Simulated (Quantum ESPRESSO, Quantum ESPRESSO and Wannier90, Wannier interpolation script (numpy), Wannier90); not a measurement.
# FePt: cost and accuracy of the Hall conductivities

Cheaper and tighter settings are run for FePt. Which results move, and what do they cost?

Method: PBE, plane waves, spinors with spin–orbit coupling; Wannier interpolation, in Quantum ESPRESSO and Wannier90.

**What experiment says.** Anomalous Hall conductivity: 1267 S/cm in size; the part that does not scale with the conductivity (intrinsic and side jump) in epitaxial L1₀ films, from K. M. Seemann et al., arXiv:0811.1258 (2008).

## (1) Starting point

Symmetry: P4/mmm, No. 123, tetragonal system. Conventional cell: a = 2.724 Å, b = 2.724 Å, c = 3.720 Å, α = 90.00°, β = 90.00°, γ = 90.00°. Fe has 8 Pt at 2.68 Å and 4 Fe at 2.72 Å nearest. Nearest to Pt lie 8 Fe at 2.68 Å and 4 Pt at 2.72 Å. Farther neighbours are not listed.

Structure file:

```cif
data_structure
_symmetry_space_group_name_H-M 'P4/mmm'
_symmetry_Int_Tables_number 123
_cell_length_a 2.7235
_cell_length_b 2.7235
_cell_length_c 3.7200
_cell_angle_alpha 90.000
_cell_angle_beta 90.000
_cell_angle_gamma 90.000
_cell_volume 27.59
loop_
_atom_site_label
_atom_site_type_symbol
_atom_site_symmetry_multiplicity
_atom_site_Wyckoff_symbol
_atom_site_fract_x
_atom_site_fract_y
_atom_site_fract_z
_atom_site_occupancy
Fe1 Fe 1 a 0.00000 0.00000 0.00000 1
Pt1 Pt 1 d 0.50000 0.50000 0.50000 1
```

The cell is taken from the Crystallography Open Database. 

## (2) Self-consistent run, Quantum ESPRESSO

Without spin–orbit coupling the anomalous Hall conductivity of a collinear magnet vanishes, so the run uses two-component states. It also sets the energy scale for the windows of the Wannier step. With the coupling on, the direction of the moments lowers the symmetry and decides which components may be finite.

Starting order: parallel moments, majority spin along (0.00, 0.00, 1.00).

Contents of scf.in:

```
&control
  calculation = 'scf', prefix = 'w', outdir = './tmp', pseudo_dir = './pseudo'
/
&system
  ibrav = 0, nat = 2, ntyp = 2
  ecutwfc = 68
  occupations = 'smearing', smearing = 'fd', degauss = 0.003675
  nbnd = 55
  noncolin = .true., lspinorb = .true.
  starting_magnetization(1) = 0.262, angle1(1) = 0.0000, angle2(1) = 0.0000
/
&electrons
  conv_thr = 1e-09, mixing_beta = 0.4, mixing_mode = 'plain', electron_maxstep = 100
/
CELL_PARAMETERS angstrom
 2.72350000 0.00000000 0.00000000
 0.00000000 2.72350000 0.00000000
 0.00000000 0.00000000 3.72000000
ATOMIC_SPECIES
 Fe 1.0 Fe.upf
 Pt 1.0 Pt.upf
ATOMIC_POSITIONS crystal
 Fe 0.00000000 0.00000000 0.00000000
 Pt 0.50000000 0.50000000 0.50000000
K_POINTS automatic
 6 6 5 0 0 0
```

Started as:

```console
$ OMP_NUM_THREADS=1 mpirun -n 4 pw.x -nk 4 -in scf.in > scf.out
```

Output:

```text
[excerpt: banner, timings and solver notes left out]
Program PWSCF v.7.5 starts
     bravais-lattice index     =            0
     lattice parameter (alat)  =       5.1467  a.u.
     unit-cell volume          =     186.2063 (a.u.)^3
     number of atoms/cell      =            2
     number of atomic types    =            2
     number of electrons       =        34.00
     number of Kohn-Sham states=           55
[...]
Called by *egterg:
     Called by h_psi:
                                        0.00s GPU  (     414 calls)
     General routines
     Parallel routines
=------------------------------------------------------------------------------=
   JOB DONE.
=------------------------------------------------------------------------------=
=------------------------------------------------------------------------------=
   JOB DONE.
=------------------------------------------------------------------------------=
[key lines of the parts left out:]
total magnetization       =     0.00    -0.00     3.37 Bohr mag/cell
!    total energy              =    -512.27789923 Ry
the Fermi energy is    20.7868 ev
convergence has been achieved in  13 iterations
```

Wall time 40 s (4 MPI ranks of Intel Xeon at 2.70GHz, shared host); 2.6 min of CPU time.

Numbers from this step:

* Fermi energy: 20.79 eV
* magnetization: 0, 0, 3.37 μB
* absolute magnetization: 3.55 μB

The run ends ferromagnetic, in the typed pattern.

## (3) Non-self-consistent run

This interface needs every point of a uniform mesh, without symmetry, and many empty states for the outer window.

Contents of nscf.in:

```
&control
  calculation = 'nscf', prefix = 'w', outdir = './tmp', pseudo_dir = './pseudo', verbosity = 'low'
/
&system
  ibrav = 0, nat = 2, ntyp = 2
  ecutwfc = 68
  occupations = 'smearing', smearing = 'fd', degauss = 0.003675
  nbnd = 90
  noncolin = .true., lspinorb = .true.
  starting_magnetization(1) = 0.262, angle1(1) = 0.0000, angle2(1) = 0.0000
  nosym = .true., noinv = .true.
/
&electrons
  conv_thr = 1e-09, mixing_beta = 0.4, mixing_mode = 'plain', electron_maxstep = 100, diago_full_acc = .true.
/
CELL_PARAMETERS angstrom
 2.72350000 0.00000000 0.00000000
 0.00000000 2.72350000 0.00000000
 0.00000000 0.00000000 3.72000000
ATOMIC_SPECIES
 Fe 1.0 Fe.upf
 Pt 1.0 Pt.upf
ATOMIC_POSITIONS crystal
 Fe 0.00000000 0.00000000 0.00000000
 Pt 0.50000000 0.50000000 0.50000000
K_POINTS crystal
48
 0.0000000000 0.0000000000 0.0000000000 0.02083333
 0.0000000000 0.0000000000 0.3333333333 0.02083333
 0.0000000000 0.0000000000 0.6666666667 0.02083333
 ... (the rest of the uniform mesh)
```

Started as:

```console
$ OMP_NUM_THREADS=1 mpirun -n 4 pw.x -nk 4 -in nscf.in > nscf.out
```

Output:

```text
[excerpt: banner, timings and solver notes left out]
[banner, memory and clock lines left out]
     bravais-lattice index     =            0
     lattice parameter (alat)  =       5.1467  a.u.
     unit-cell volume          =     186.2063 (a.u.)^3
     number of atoms/cell      =            2
     number of atomic types    =            2
     number of electrons       =        34.00
     number of Kohn-Sham states=           90
     kinetic-energy cutoff     =      68.0000  Ry
     charge density cutoff     =     272.0000  Ry
[...]
45.2172  45.5851  45.8760  46.0191  49.0567  49.0678  49.3904  49.7465
    51.7901  51.9777  53.1977  53.5872  54.2167  54.5335  55.3378  55.5014
    56.1729  56.6441  58.6650  58.9226  59.2687  59.4666  61.9595  62.0273
    62.3171  62.3983  64.4311  64.6403  64.6809  65.2232  65.7118  66.0571
    68.0141  68.4309
     the Fermi energy is    20.9363 ev
     (compare with:    20.7868 eV, computed in scf)
     XML data file, pseudopotentials, collected wavefunctions
                                        0.00s GPU  (     409 calls)
                                        0.00s GPU  (     409 calls)
```

Wall time 65 s (4 MPI ranks).

## (4) Overlaps, projections and spin matrices

Overlaps between neighbouring points give spreads and the position operator; the spin matrices serve the spin current.

Contents of pw2wan.in:

```
&inputpp
  outdir = './tmp', prefix = 'w', seedname = 'w'
  write_mmn = .true., write_amn = .true., write_spn = .true., spn_formatted = .true.
/
```

Started as:

```console
$ OMP_NUM_THREADS=1 mpirun -n 4 pw2wannier90.x -in pw2wan.in > pw2wannier90.out
```

Output:

```text
[excerpt: banner, timings and solver notes left out]
[banner, memory and clock lines left out]
     Reading nscf_save data
     ./tmp/w.save/
     IMPORTANT: XC functional enforced from input :
     Exchange-correlation= PBE
                           (   1   4   3   4   0   0   0)
     Any further DFT definition will be discarded
     Please, verify this is what you really want
     Reading collected, re-writing distributed wavefunctions
      Spin CASE ( non-collinear )
  Wannier mode is: standalone
  -----------------
  *** Reading nnkp
  -----------------
[...]
0.000000    0.000000    0.000000  1  1  1    1.000000
[... cut ...]
  *** Compute  A projections
  Number of local k points =       48
  AMN calculated
  ---------------
  *** Compute  M
  ---------------
  Number of local k points =       48
  MMN calculated
  ------------------
  *** Compute  Spin
  ------------------
  Number of local k points =       48
  SPIN calculated
  *** Orbital terms are not computed
  *** SHC terms are not computed
  ----------------
  *** Write bands
  ----------------
  *** Plot info is not printed
  *** Parity info is not printed
  ------------
  *** Stop pp
  ------------
     Internal routines:
     Internal routines:
```

The job ended after 15 s (4 MPI ranks; 56 s of CPU time).

## (5) Subspace and localisation

Wannier90 first disentangles the subspace, then fixes the gauge.

Contents of w.win:

```
num_wann = 36
num_bands = 74
exclude_bands = 1-16
dis_win_max = 65.86
dis_froz_max = 22.79
dis_num_iter = 200
dis_conv_tol = 1e-7
dis_mix_ratio = 0.8
num_iter = 200
conv_tol = 1e-6
conv_window = 4
num_print_cycles = 50
guiding_centres = true
spinors = true
spn_formatted = true
write_u_matrices = true
begin projections
f=0.000000,0.000000,0.000000:s;p;d
f=0.500000,0.500000,0.500000:s;p;d
end projections
begin unit_cell_cart
ang
 2.72350000 0.00000000 0.00000000
 0.00000000 2.72350000 0.00000000
 0.00000000 0.00000000 3.72000000
end unit_cell_cart
begin atoms_frac
Fe 0.00000000 0.00000000 0.00000000
Pt 0.50000000 0.50000000 0.50000000
end atoms_frac
mp_grid = 4 4 3
begin kpoints
 0.0000000000 0.0000000000 0.0000000000
 0.0000000000 0.0000000000 0.3333333333
 0.0000000000 0.0000000000 0.6666666667
 ... (the rest of the uniform mesh)
end kpoints
```

Started as:

```console
$ OMP_NUM_THREADS=1 mpirun -n 4 wannier90.x w > wannier90.out
```

Output:

```text
[excerpt: banners, tables of k-points and intermediate centres left out]
                                    SYSTEM
                                    ------
                              Lattice Vectors (Ang)
                    a_1     2.723500   0.000000   0.000000
                    a_2     0.000000   2.723500   0.000000
                    a_3     0.000000   0.000000   3.720000
                   Unit Cell Volume:      27.59292  (Ang^3)
                        Reciprocal-Space Vectors (Ang^-1)
                    b_1     2.307026   0.000000   0.000000
[...]
 All done: wannier90 exiting
```

Read from the output:

- gauge-invariant spread: 23.01 Å²
- diagonal spread: 0.004217 Å²
- off-diagonal spread: 5.732 Å²
- total spread: 28.75 Å²

Interpolated by postw90 (geninterp) along a path through the zone, the model misses the run's bands near the Fermi energy by 28 meV r.m.s. (243 meV at most).

## (6) Berry-phase sums

The Berry curvature peaks sharply where spin–orbit coupling splits states near the Fermi energy, so the sum is repeated on finer meshes, and a temperature smooths the occupation step.

A script takes Wannier90's subspace and gauge as they are, with no iterations of its own, and reads the exact spin matrices. Pairs of states closer than 0.02 eV are damped in the spin and orbital sums (the key broadening serves the optics alone). Meshes are rounded to multiples of the Wannier mesh, and the results are averaged over the point group, which imposes its zeros and equalities. The key l_leaves_out drops the listed p shells from the orbital operator. Vectors are given as (σ_yz, σ_zx, σ_xy). The axis is that of the majority spin, which the programs print as a positive magnetization (up less down electrons); the magnetic moment of electrons points against their spin, so papers that count along it give the other sign.

Contents of berry.in:

```
seed = w
model = wannier90
reduce_mesh = true
fermi_energy = 20.78677
temperature = 300
threads = 4
electrons = 18
moments = 0.000 -0.000 3.046  -0.000 -0.000 0.394
meshes = 28 28 21  60 60 45  92 92 69
outer_window = 10.86 65.86
frozen_window = 10.86 22.79
l_leaves_out = 2 5  # p shells of the metals
broadening = 0.2
plane = -0.5 -0.0 -0.5  1 0 0  0 0 1
plane_points = 61
node_window = 0.2
node_mesh = 14
```

Started as:

```console
$ python berry.py berry.in
```

Output:

```text
Wannier interpolation of Berry-phase quantities

 bands 74, functions 36, k-points 48 (4 4 3), neighbours 6
 states in the outer window: 68 to 73; frozen: 20 to 24
 subspace: Omega_I = 23.0103 A^2 [...]; least singular value of the projections 1.56e-01; [...]; share on the trial orbitals 0.9891
 total spread 28.7461 A^2
   n      centre (A)                     spread (A^2)
   1   -0.5907   -0.0088   -0.0013     0.7974
   2    0.6150   -0.0324   -0.0001     0.8142
   3    0.0013    0.0006   -0.5627     0.8179
   4    0.0000   -0.0002    0.6279     0.8522
   5    0.5908    0.0095    0.0014     0.7980
   6   -0.6148    0.0324    0.0001     0.8144
[...]
sums are averaged over 16 operations of the point group (8 with time reversal)
 Fermi level of the model for 18 electrons at 300 K: 20.7823 eV (-5 meV from the typed one)
 model ready after 10 s

 anomalous Hall conductivity at the Fermi level (S/cm)
   mesh            T = 0: yz          zx          xy    |  T: yz          zx          xy       seconds   points summed
   28   28   21          0.0         0.0      -886.3  |         0.0         0.0      -792.2      19.8     16464
   60   60   45          0.0         0.0      -747.0  |         0.0         0.0      -749.1      18.1     13824
   92   92   69          0.0         0.0      -838.2  |         0.0         0.0      -784.7      51.5     44928
 mesh 28 28 21: spin Hall z:xy x:yz y:zx     286.9     831.4     284.6; orbital    1810.4    1195.2    1277.5; Nernst   0.000   0.000  -0.002
 mesh 60 60 45: spin Hall z:xy x:yz y:zx     311.2     927.8     279.5; orbital    1790.7    1214.9    1294.6; Nernst   0.000   0.000  -0.556
 mesh 92 92 69: spin Hall z:xy x:yz y:zx     313.0     898.4     261.4; orbital    1793.8    1207.0    1291.9; Nernst   0.000   0.000  -0.667
 largest part removed by the averaging on the shifted mesh 28 28 21 (noise of model and mesh): ahc 50, shc 184, ohc 40

 at the Fermi level, T = 300 K: states below 18.000, density of states 1.262 /eV a cell
 anomalous Nernst conductivity yz zx xy (A/(m K)):     0.000     0.000    -0.667
 plasma energies xx yy zz (eV):    6.528    6.528    5.728
 spin moment of the model (muB):    0.000    0.000    3.331
 orbital moment about the atoms (muB):   0.0000   0.0000   0.1414
 spin Hall conductivity ((hbar/e) S/cm); rows current, columns field
   x         0.0        0.0        0.0
             0.0        0.0      898.4
             0.0     -261.4        0.0
   y         0.0        0.0     -898.4
             0.0        0.0        0.0
           261.4        0.0        0.0
   z         0.0      313.0        0.0
          -313.0        0.0        0.0
             0.0        0.0        0.0
 orbital (atom-centred) Hall conductivity ((hbar/e) S/cm); rows current, columns field
   x         0.0        0.0        0.0
             0.0        0.0     1207.0
             0.0    -1291.9        0.0
   y         0.0        0.0    -1207.0
             0.0        0.0        0.0
          1291.9        0.0        0.0
   z         0.0     1793.8        0.0
         -1793.8        0.0        0.0
             0.0        0.0        0.0
[...]
curvature map on 61 x 61 points: largest |Omega| x y z (A^2)       29.7        0.6       98.8

 touching points of neighbouring bands within 0.2 eV: 5 found (3 s; the search isn't exhaustive)
    k (fractional)              lower band  E-EF (eV)  Chern number
   0.3842   0.1587   0.3404       18      -0.044 line or unresolved
   0.0000   0.0000   0.2092       19       0.139       -1
  -0.1854  -0.3707  -0.3471       18       0.114 line or unresolved
  -0.1639   0.3807   0.3402       18      -0.018 line or unresolved
   0.3795  -0.1614   0.3472       18      -0.005 line or unresolved

 done after 109 s
```

The job ended after 1.8 min (4 threads; peak memory 0.31 GiB).

The model follows the run's bands within 1.5 eV of the Fermi energy to 28 meV r.m.s. and 243 meV at worst, inside the 50 and 400 meV that were set as limits.

On the meshes from coarse to fine the Hall conductivity along the spin axis at 300 K reads -792, -749 and -785 S/cm. The last step changes it by about 5 %.

On the meshes from coarse to fine the spin Hall component z:xy at 300 K reads 287, 311 and 313 (hbar/e) S/cm. The last step changes it by under 1 %, so at the Fermi energy the sum has settled for this model.

T = 300 K, mesh [92, 92, 69]. Anomalous Hall conductivity, xy against shift of the Fermi energy, zero at the neutral filling:

```csv
shift of the Fermi energy (eV),"anomalous Hall conductivity, xy (S/cm)"
-1.50,-1415
-1.35,-1369
-1.20,-1346
-1.05,-2047
-0.95,-1871
-0.80,-2060
-0.65,-2093
-0.50,-1395
-0.35,-1134
-0.20,-939
-0.05,-825
0.00,-785
0.05,-738
0.20,-675
0.35,-573
0.50,28.9
0.65,-118
0.80,-44.3
0.95,-191
1.05,527
1.20,1302
1.35,1055
1.50,665
```

T = 300 K, mesh [92, 92, 69]. The spin Hall conductivity, z:xy by shift of the Fermi energy, zero at the neutral filling:

```csv
shift of the Fermi energy (eV),"spin Hall conductivity, z:xy ((hbar/e) S/cm)"
-1.50,485
-1.35,795
-1.20,581
-1.05,590
-0.95,558
-0.80,580
-0.65,849
-0.50,775
-0.35,498
-0.20,374
-0.05,326
0.00,313
0.05,304
0.20,300
0.35,316
0.50,398
0.65,405
0.80,489
0.95,541
1.05,583
1.20,611
1.35,580
1.50,585
```

## (7) The state with spin–orbit coupling, Quantum ESPRESSO

The chain is run anew with the cutoff, the self-consistent mesh, the Wannier mesh and the top of the frozen window raised together, so their effects aren't told apart.

Starting order: parallel moments, majority spin along (0.00, 0.00, 1.00).

scf.in, as its differences from that of step 2:

```diff
@@ -5,3 +5,3 @@
   ibrav = 0, nat = 2, ntyp = 2
-  ecutwfc = 68
+  ecutwfc = 77
   occupations = 'smearing', smearing = 'fd', degauss = 0.003675
@@ -25,2 +25,2 @@
 K_POINTS automatic
- 6 6 5 0 0 0
+ 8 8 6 0 0 0
```

Started as:

```console
$ OMP_NUM_THREADS=1 mpirun -n 4 pw.x -nk 4 -in scf.in > scf.out
```

Output:

```text
[excerpt: banner, timings and solver notes left out]
[banner, memory and clock lines left out]
     bravais-lattice index     =            0
     lattice parameter (alat)  =       5.1467  a.u.
     unit-cell volume          =     186.2063 (a.u.)^3
     number of atoms/cell      =            2
     number of atomic types    =            2
     number of electrons       =        34.00
[...]
xc contribution           =     -83.31219120 Ry
     ewald contribution        =    -368.97601571 Ry
     total magnetization       =    -0.00    -0.00     3.36 Bohr mag/cell
     absolute magnetization    =     3.54 Bohr mag/cell
     convergence has been achieved in  12 iterations
     XML data file, charge density, pseudopotentials, collected wavefunctions
                                        0.00s GPU  (     675 calls)
                                        0.00s GPU  (     675 calls)
[key lines of the parts left out:]
!    total energy              =    -512.30973995 Ry
the Fermi energy is    20.6895 ev
```

Run time: 70 s. Hardware: 4 MPI ranks; 4.6 min of CPU time.

Numbers from this step:

```
Fermi energy           : 20.69 eV
magnetization          : 0, 0, 3.36 μB
absolute magnetization : 3.54 μB
```

The run ends ferromagnetic, in the typed pattern.

Against the run before, the free energy moves by -217 meV an atom.

## (8) Subspace and localisation

Wannier90 is run for this member, with up to 200 localisation steps.

w.win, as its differences from that of step 5:

```diff
@@ -3,4 +3,4 @@
 exclude_bands = 1-16
-dis_win_max = 65.86
-dis_froz_max = 22.79
+dis_win_max = 65.37
+dis_froz_max = 23.69
 dis_num_iter = 200
@@ -30,7 +30,7 @@
 end atoms_frac
-mp_grid = 4 4 3
+mp_grid = 5 5 4
 begin kpoints
  0.0000000000 0.0000000000 0.0000000000
- 0.0000000000 0.0000000000 0.3333333333
- 0.0000000000 0.0000000000 0.6666666667
+ 0.0000000000 0.0000000000 0.2500000000
+ 0.0000000000 0.0000000000 0.5000000000
  ... (the rest of the uniform mesh)
```

Started as:

```console
$ OMP_NUM_THREADS=1 mpirun -n 4 wannier90.x w > wannier90.out
```

Output:

```text
[excerpt: banners, tables of k-points and intermediate centres left out]
                                    SYSTEM
                                    ------
                              Lattice Vectors (Ang)
                    a_1     2.723500   0.000000   0.000000
                    a_2     0.000000   2.723500   0.000000
                    a_3     0.000000   0.000000   3.720000
                   Unit Cell Volume:      27.59292  (Ang^3)
                        Reciprocal-Space Vectors (Ang^-1)
                    b_1     2.307026   0.000000   0.000000
[...]
 All done: wannier90 exiting
```

Read from the output:

| Item | Value |
| --- | --- |
| gauge-invariant spread | 24.16 Å² |
| diagonal spread | 0.005687 Å² |
| off-diagonal spread | 6.083 Å² |
| total spread | 30.25 Å² |

Interpolated by postw90 (geninterp) along a path through the zone, the model misses the run's bands near the Fermi energy by 16 meV r.m.s. (121 meV at most).

[end of part 1 of 2]

[Logs and program files are shortened in this print: banners, set-up blocks, solver, clock and traceback lines can be left out without a mark of their own.]

[Logs are printed without paths, hosts, clocks, repeated set-up lines and the standing remarks that a program may print on its own settings, such as how far it seeks lower states.]

[Hosts, paths, dates, database ids (printed as entryN), source tags and the programs' standing remarks are cut or masked in the printed files.]

[Where a cell is said to come from a database of computed structures, the database is the Materials Project.]

[Lattice constants of own cells that a recipe calls measured were typed without a cited source.]
